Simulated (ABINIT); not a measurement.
A series of runs on BN (P6_3mc).

The database entry behind the starting cell has ideal inner coordinates that were not refined, so it need not match the best structure at ambient conditions.

```cif
data_structure
_symmetry_space_group_name_H-M 'P 1'
_symmetry_Int_Tables_number 1
_cell_length_a 2.5360
_cell_length_b 2.5360
_cell_length_c 4.1990
_cell_angle_alpha 90.000
_cell_angle_beta 90.000
_cell_angle_gamma 120.000
_cell_volume 23.39
loop_
_atom_site_label
_atom_site_type_symbol
_atom_site_fract_x
_atom_site_fract_y
_atom_site_fract_z
_atom_site_occupancy
B1 B 0.66667 0.33333 0.00000 1
B2 B 0.33333 0.66667 0.50000 1
N3 N 0.66667 0.33333 0.37500 1
N4 N 0.33333 0.66667 0.87500 1
```

The cell and positions come from the Crystallography Open Database and are kept as given unless a step says otherwise. This is not the form that BN usually takes at ambient conditions.

One G0W0 run on PBE (6×6×4 mesh, 136 bands, screening to 244.9 eV, Godby-Needs plasmon pole) corrected all points of the mesh. The rows give the lowest empty level at some of them and its correction, each set counted from its own valence top. Program: ABINIT 10.8.3.

```tsv
k point	PBE level (eV)	correction (eV)
(0.333, 0.333, 0.000)	5.28	1.514
(0.333, 0.167, 0.000)	6.765	1.665
(0.500, 0.000, 0.250)	6.952	1.645
(0.333, 0.000, 0.500)	7.356	1.653
(0.167, 0.000, 0.250)	7.909	1.752
(0.167, 0.167, 0.250)	8.472	1.762
(0.000, 0.000, 0.500)	9.678	1.830
```

Question: Fit the values against the PBE level by a straight line and predict the withheld point, (0.167, 0.167, 0.500) (PBE level = 8.984). How good is the prediction?

Least squares: the means are x = 7.487 and y = 1.689 eV; Σ(x − x̄)(y − ȳ) = 0.8407 and Σ(x − x̄)² = 11.64, so the slope is 0.07222.

correction: 1.148 +0.0722 x eV, with an r.m.s. residual of 0.021 eV. It predicts 1.797 eV; the run gave 1.844 eV, a miss of +0.047 eV, 14 % of the range of the series. The form holds roughly.

A rigid shift has slope zero. Here the lowest empty band is stretched by 7.2 %, and over these points the correction spans 0.33 eV.

Limits: not at the basis limit; coarse k mesh.

Measured cost of this study's runs, whether or not they are used above (ABINIT, PBE, BN, 4 atoms, cutoff 36 Ha), all on 8 MPI ranks of Intel Xeon 6975P-C (Granite Rapids), shared host:

| run | k-mesh | bands | screening cutoff | frequencies | wall time |
| --- | --- | --- | --- | --- | --- |
| SCF | 9×9×6 | – | – | – | 4.3 s |
| states at fixed density | 6×6×4 | 144 | – | – | 7.6 s |
| screening | 6×6×4 | 136 | 9 Ha | plasmon pole | 37 s |
| G0W0 self-energy | 6×6×4 | 136 | 9 Ha | plasmon pole | 11 min |

Each time is that of one step. Some steps read the files of earlier runs, which need not all be listed here.

[Paths, hosts, dates, memory and timing lines, banners, echoed tables and standing remarks are left out of the program output.]

[Logs are printed without paths, hosts, clocks, repeated set-up lines and the standing remarks that a program may print on its own settings, such as how far it seeks lower states.]

[Runs of the session that timed out or met a known fault of the program may be left out.]

[Hosts, paths, dates, database ids (printed as entryN), source tags and the programs' standing remarks are cut or masked in the printed files.]

[G0W0 gaps are taken among the corrected bands and points alone; a level outside them can change the order at an edge.]

[Where the unnamed code stands beside ABINIT at settings called matched, ABINIT's density can come from a denser mesh and the files from another edition; pairs whose starting gaps differed by over 0.03 eV were left out, so agreement reads better than it is.]
